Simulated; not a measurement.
# Cost against accuracy in the optics of MnS2 (model structure), part 2 of 2

Settings are changed, step by step, from a base run on MnS2 (model structure). The structure is a model built here, which may or may not match a known phase.

DFT, PBE+U, plane-wave PAW, default files, scalar-relativistic, independent-particle optical response without local fields.

So far. Step 4 (Functional PBEsol): The static polarisability goes from 12.6 to 13.1 Å, the least direct gap goes from 0.607 to 0.590 eV and the onset goes from 0.607 to 0.590 eV, at about the same cost. Step 5 (Settings drawn wide): The static polarisability stays at 12.6 Å, the least direct gap stays at 0.607 eV and the onset stays at 0.607 eV, at about the same cost.

### Step 7. Biaxial strain, x -4.0 %, y -4.0 %

How does the response follow a deformation of the cell?

input.yaml reads:

```yaml
crystal:
  lattice:
    - [3.357290035, 2.7e-09, 0.0]
    - [1.6786450152, 2.9074984595, 0.0]
    - [0.0, 0.0, 17.61]
  atoms:
    - { symbol: Mn, position: [0.6666666667, 0.6666666667, 0.5], spin: 4.0 }
    - { symbol: S, position: [0.0, 0.0, 0.5742464833] }
    - { symbol: S, position: [0.3333333333, 0.3333333333, 0.4257535167] }
magnetization:
  spin_polarized: true
kpoints:
  mp_grid: { grid: [9, 9, 1] }
scf:
  occupations: { method: gaussian, width: 0.02 }
hamiltonian:
  xc: pbe
  pseudopotentials: { kind: paw }
  hubbard: [{ species: Mn, l: d, u_eff: 3.9 }]
output:
  optics:
    e_range: [0, 10]
    de: 0.05
    sigma: 0.1
    nscf_kmesh: { grid: [18, 18, 1] }
    bands: { spectra_wanted_up_to: 10 }
```

On the command line:

```console
$ dft run input.yaml --threads 4 --pin off --max-ram 8192MiB --backend cpu --events-out ev --progress --plain --runs-dir out
```

Numbers of over 12 decimals in the logs are rounded to 6 here.

Output:

```text
[...]
Crystal: 3 atoms, lattice volume = 171.897 Å³
Basis set: ecut = 420 eV, 3359 PW (Γ)
Bands: 20, of which v1, the nominal top of the filled ones, is band 14 counted from 1 (13 counted from 0)
[...]
k-points: 12 of 81
[...]
SCF 1 converged in 24 iterations: F = -5702.344261 eV  dr2 = 2.50e-12
[...]
SCF converged after 24 iterations
Magnetization: 3.0000 μB (15.0000 up, 12.0000 down)
[...]
Free energy (F): -5702.344261 eV
[...]
Fermi energy:    -1.198271 eV
[...]
(head of the table of spectra)
# eps_inf(xx yy zz) = 7.955476 7.955476 3.755348
# eps_inf_bands = all
# eps_inf_summed_bands(xx yy zz) = 7.924015 7.924015 3.721525
# eps_inf_completed(xx yy zz) = 7.955476 7.955476 3.755348
# k_sum = mesh_cells
# eps2_relative_error = 0.0009
# eps_inf_relative_error = 0.0040
# f_sum_n_eff(xx yy zz) = 15.121043 15.121043 14.972114 of n_electrons = 27.000000
# f_sum_n_eff_momentum_only(xx yy zz) = 15.423115 15.423115 15.410274
# n_bands = 36
# n_bands_set_by = photon_energy
# valid_up_to_ev = 14.133846
# evaluated_top_ev = 99.400000
# all_electron_strengths = true
# band_completion = completed
# lanczos_steps = 8
# wanted_up_to_ev = 10.000000
# change_inside_cells = 0.0006 (estimated)
```

The job ended after 15 s (4 threads of Intel Xeon 6975P-C (Granite Rapids), shared host; peak memory 1.2 GiB; 57 s of CPU time).

Read-outs, printed or worked out from the files:

```
absolute magnetization                                : 4.271 μB
site moments                                          : 3.351, -0.2273, -0.2273 μB
static polarisability along x                         : 9.747 Å
onset (0.5 % absorbance, or the direct gap if higher) : 0.8486 eV
strongest absorbance peak                             : 3.635 eV
peak absorbance                                       : 13.38 %
least direct gap on the mesh                          : 0.8486 eV
bands summed                                          : 36
spectra valid up to                                   : 14.13 eV
program's estimate of the k-sum error in Im epsilon   : 0.09 %
electrons in the f-sum                                : 15.12
```

The atoms keep their fractional positions in the strained cell; they aren't relaxed.

The absorbance of the free sheet has structure finer than the step of the table below, so its rows give means over 0.5 eV, whole bins alone (the curve runs from 0 to 10 eV). Peaks (eV: height): base run 1.05: 10.1, 2.60: 7.74, 3.75: 11.8, 5.40: 8.01, 7.10: 9.04, 9.65: 12.5; biaxial strain, x -4.0 %, y -4.0 % 1.35: 12.6, 2.55: 9.14, 3.65: 13.3, 5.30: 8.42, 7.40: 8.91.

The runs together. The absorbance of the free sheet by photon energy; means over each step:

| photon energy (eV) | base run (%) | biaxial strain, x -4.0 %, y -4.0 % (%) |
| --- | --- | --- |
| 0.5 | 1.85 | 0.0896 |
| 1.0 | 8.85 | 5.76 |
| 1.5 | 6.34 | 9.37 |
| 2.0 | 5.33 | 6.37 |
| 2.5 | 7.09 | 8.20 |
| 3.0 | 5.59 | 7.87 |
| 3.5 | 6.37 | 10.8 |
| 4.0 | 9.52 | 8.39 |
| 4.5 | 7.09 | 8.02 |
| 5.0 | 5.85 | 5.85 |
| 5.5 | 6.74 | 7.50 |
| 6.0 | 4.24 | 5.12 |
| 6.5 | 2.88 | 3.80 |
| 7.0 | 6.61 | 3.88 |
| 7.5 | 6.89 | 7.69 |
| 8.0 | 7.71 | 7.92 |
| 8.5 | 9.40 | 8.60 |
| 9.0 | 10.7 | 10.3 |
| 9.5 | 11.7 | 11.2 |

The static polarisability goes from 12.6 to 9.75 Å, the least direct gap goes from 0.607 to 0.849 eV and the onset goes from 0.607 to 0.849 eV, at about the same cost.

### Step 8. Sum at the mesh points, 15×15×1

Without k·p interpolation the sum runs over the mesh points alone, as most programs do it; it is cheaper and noisier.

input.yaml, the sections that differ from step 7:

```yaml
crystal:
  lattice:
    - [3.4971771198, 2.8e-09, 0.0]
    - [1.7485885575, 3.0286442287, 0.0]
    - [0.0, 0.0, 17.61]
  atoms:
    - { symbol: Mn, position: [0.6666666667, 0.6666666667, 0.5], spin: 4.0 }
    - { symbol: S, position: [0.0, 0.0, 0.5742464833] }
    - { symbol: S, position: [0.3333333333, 0.3333333333, 0.4257535167] }
output:
  optics:
    e_range: [0, 10]
    de: 0.05
    sigma: 0.1
    nscf_kmesh: { grid: [15, 15, 1] }
    kdotp_interpolation: "off"
    bands: { spectra_wanted_up_to: 10 }
# magnetization, kpoints, scf, hamiltonian: as in step 7
```

Output:

```text
[...]
Crystal: 3 atoms, lattice volume = 186.520 Å³
Basis set: ecut = 420 eV, 3629 PW (Γ)
Bands: 20, of which v1, the nominal top of the filled ones, is band 14 counted from 1 (13 counted from 0)
[...]
k-points: 12 of 81
[...]
SCF 1 converged in 24 iterations: F = -5702.442854 eV  dr2 = 1.24e-12
[...]
SCF converged after 24 iterations
Magnetization: 3.0000 μB (15.0000 up, 12.0000 down)
[...]
Free energy (F): -5702.442854 eV
[...]
Fermi energy:    -1.761885 eV
[...]
(head of the table of spectra)
# eps_inf(xx yy zz) = 10.563384 10.563384 3.798533
# eps_inf_bands = all
# eps_inf_summed_bands(xx yy zz) = 10.532803 10.532803 3.765810
# eps_inf_completed(xx yy zz) = 10.563384 10.563384 3.798533
# k_sum = mesh_points (output.optics.kdotp_interpolation: off)
# eps_inf_relative_error = 0.0729
# f_sum_n_eff(xx yy zz) = 15.016123 15.016123 14.845560 of n_electrons = 27.000000
# f_sum_n_eff_momentum_only(xx yy zz) = 15.303360 15.303360 15.277765
# n_bands = 37
# n_bands_set_by = photon_energy
# valid_up_to_ev = 15.274834
# evaluated_top_ev = 99.200000
# all_electron_strengths = true
# band_completion = completed
# lanczos_steps = 8
# wanted_up_to_ev = 10.000000
```

The job ended after 7 s (4 threads; peak memory 0.84 GiB).

Read-outs, printed or worked out from the files:

* absolute magnetization: 4.773 μB
* site moments: 3.608, -0.3223, -0.3223 μB
* static polarisability along x: 13.40 Å
* least direct gap on the mesh: 0.6073 eV
* bands summed: 37
* spectra valid up to: 15.27 eV
* electrons in the f-sum: 15.02

The sum runs over mesh points 0.14 Å⁻¹ apart with no interpolation, so peaks are partly noise of the mesh and static values carry its error.

The absorbance of the free sheet has structure finer than the step of the table below, so its rows give means over 0.25 eV, whole bins alone (the curve runs from 0 to 10 eV). Peaks (eV: height): base run 1.050: 10.1, 2.600: 7.74, 3.750: 11.8, 5.400: 8.01, 7.100: 9.04, 9.650: 12.5; sum at the mesh points, 15×15×1 1.100: 11.3, 1.450: 9.46, 3.750: 11.6, 7.450: 10.2, 8.850: 11.6, 9.250: 12.4, 9.750: 13.2.

The runs together. The absorbance of the free sheet by photon energy; means over each step:

| photon energy (eV) | base run (%) | sum at the mesh points, 15×15×1 (%) |
| --- | --- | --- |
| 0.25 | 3.9e-4 | 0.00238 |
| 0.50 | 0.891 | 1.81 |
| 0.75 | 6.94 | 7.08 |
| 1.00 | 9.43 | 8.72 |
| 1.25 | 7.62 | 7.56 |
| 1.50 | 6.59 | 7.29 |
| 1.75 | 5.01 | 4.22 |
| 2.00 | 5.00 | 5.46 |
| 2.25 | 6.64 | 6.62 |
| 2.50 | 7.13 | 6.85 |
| 2.75 | 6.77 | 6.76 |
| 3.00 | 5.52 | 5.63 |
| 3.25 | 4.74 | 4.60 |
| 3.50 | 5.26 | 5.63 |
| 3.75 | 11.0 | 10.7 |
| 4.00 | 9.66 | 9.89 |
| 4.25 | 7.15 | 7.01 |
| 4.50 | 7.15 | 7.20 |
| 4.75 | 6.24 | 6.07 |
| 5.00 | 5.74 | 5.84 |
| 5.25 | 7.10 | 7.24 |
| 5.50 | 7.05 | 6.88 |
| 5.75 | 5.38 | 5.47 |
| 6.00 | 4.23 | 4.11 |
| 6.25 | 2.83 | 2.90 |
| 6.50 | 3.01 | 2.95 |
| 6.75 | 3.14 | 3.15 |
| 7.00 | 7.21 | 7.63 |
| 7.25 | 8.05 | 6.72 |
| 7.50 | 6.69 | 8.08 |
| 7.75 | 6.82 | 6.30 |
| 8.00 | 7.77 | 7.65 |
| 8.25 | 8.70 | 8.88 |
| 8.50 | 9.34 | 9.25 |
| 8.75 | 10.1 | 10.3 |
| 9.00 | 10.8 | 10.1 |
| 9.25 | 10.8 | 11.9 |
| 9.50 | 11.8 | 10.6 |
| 9.75 | 11.4 | 12.2 |

The static polarisability goes from 12.6 to 13.4 Å and the least direct gap stays at 0.607 eV, in 47 % of the base run's time.

### Step 9. Runs side by side

Missteps, static runs and runs along another axis are left out of this table.

Times are for 4 threads of Intel Xeon 6975P-C (Granite Rapids), shared host. Results by setting:

| no. | run | static polarisability along x (Å) | least direct gap on the mesh (eV) | time | memory (GiB) |
| --- | --- | --- | --- | --- | --- |
| 1 | spectrum | 12.65 | 0.6073 | 15 s | 1.2 |
| 2 | functional PBEsol | 13.12 | 0.5905 | 16 s | 1.1 |
| 3 | settings drawn wide | 12.65 | 0.6073 | 15 s | 1.2 |
| 4 | biaxial strain, x -4.0 %, y -4.0 % | 9.747 | 0.8486 | 15 s | 1.2 |
| 5 | sum at the mesh points, 15×15×1 (k not converged) | 13.40 | 0.6073 | 7 s | 0.84 |

### Step 10. Results

| Quantity | Value |
| --- | --- |
| static polarisability along x | 12.6 Å |
| onset (0.5 % absorbance, or the direct gap if higher) | 0.607 eV |
| strongest absorbance peak | 9.63 eV |
| peak absorbance | 12.6 % |

**Reading.** The static polarisability, missteps apart, moves most in “biaxial strain, x -4.0 %, y -4.0 %” (-23 %), “sum at the mesh points, 15×15×1” (+6 %) and “functional PBEsol” (+4 %). It changes by under 1 % in “settings drawn wide”. Lines 0.1 eV wide carry a tail of absorption under the direct gap, past the threshold already at 0.51 eV. Across the runs of step 9 the static polarisability along x runs from 9.75 Å (biaxial strain, x -4.0 %, y -4.0 %) to 13.4 Å (sum at the mesh points, 15×15×1 (k not converged)), while the wall time spans a factor of 2.3. Excitons and phonon-assisted transitions are missing, and so are local fields. In the base run ε includes the program's bounded estimate of what the bands above those summed add. The magnetic state comes from one start and need not be the lowest. In the base run the cell is 17.6 Å high, and the in-plane polarisability is (ε − 1) times that height over 4π; a run in another cell uses its own height.

[Logs are printed without paths, hosts, clocks, repeated set-up lines and the standing remarks that a program may print on its own settings, such as how far it seeks lower states.]

[Hosts, paths, dates, database ids (printed as entryN), source tags and the programs' standing remarks are cut or masked in the printed files.]
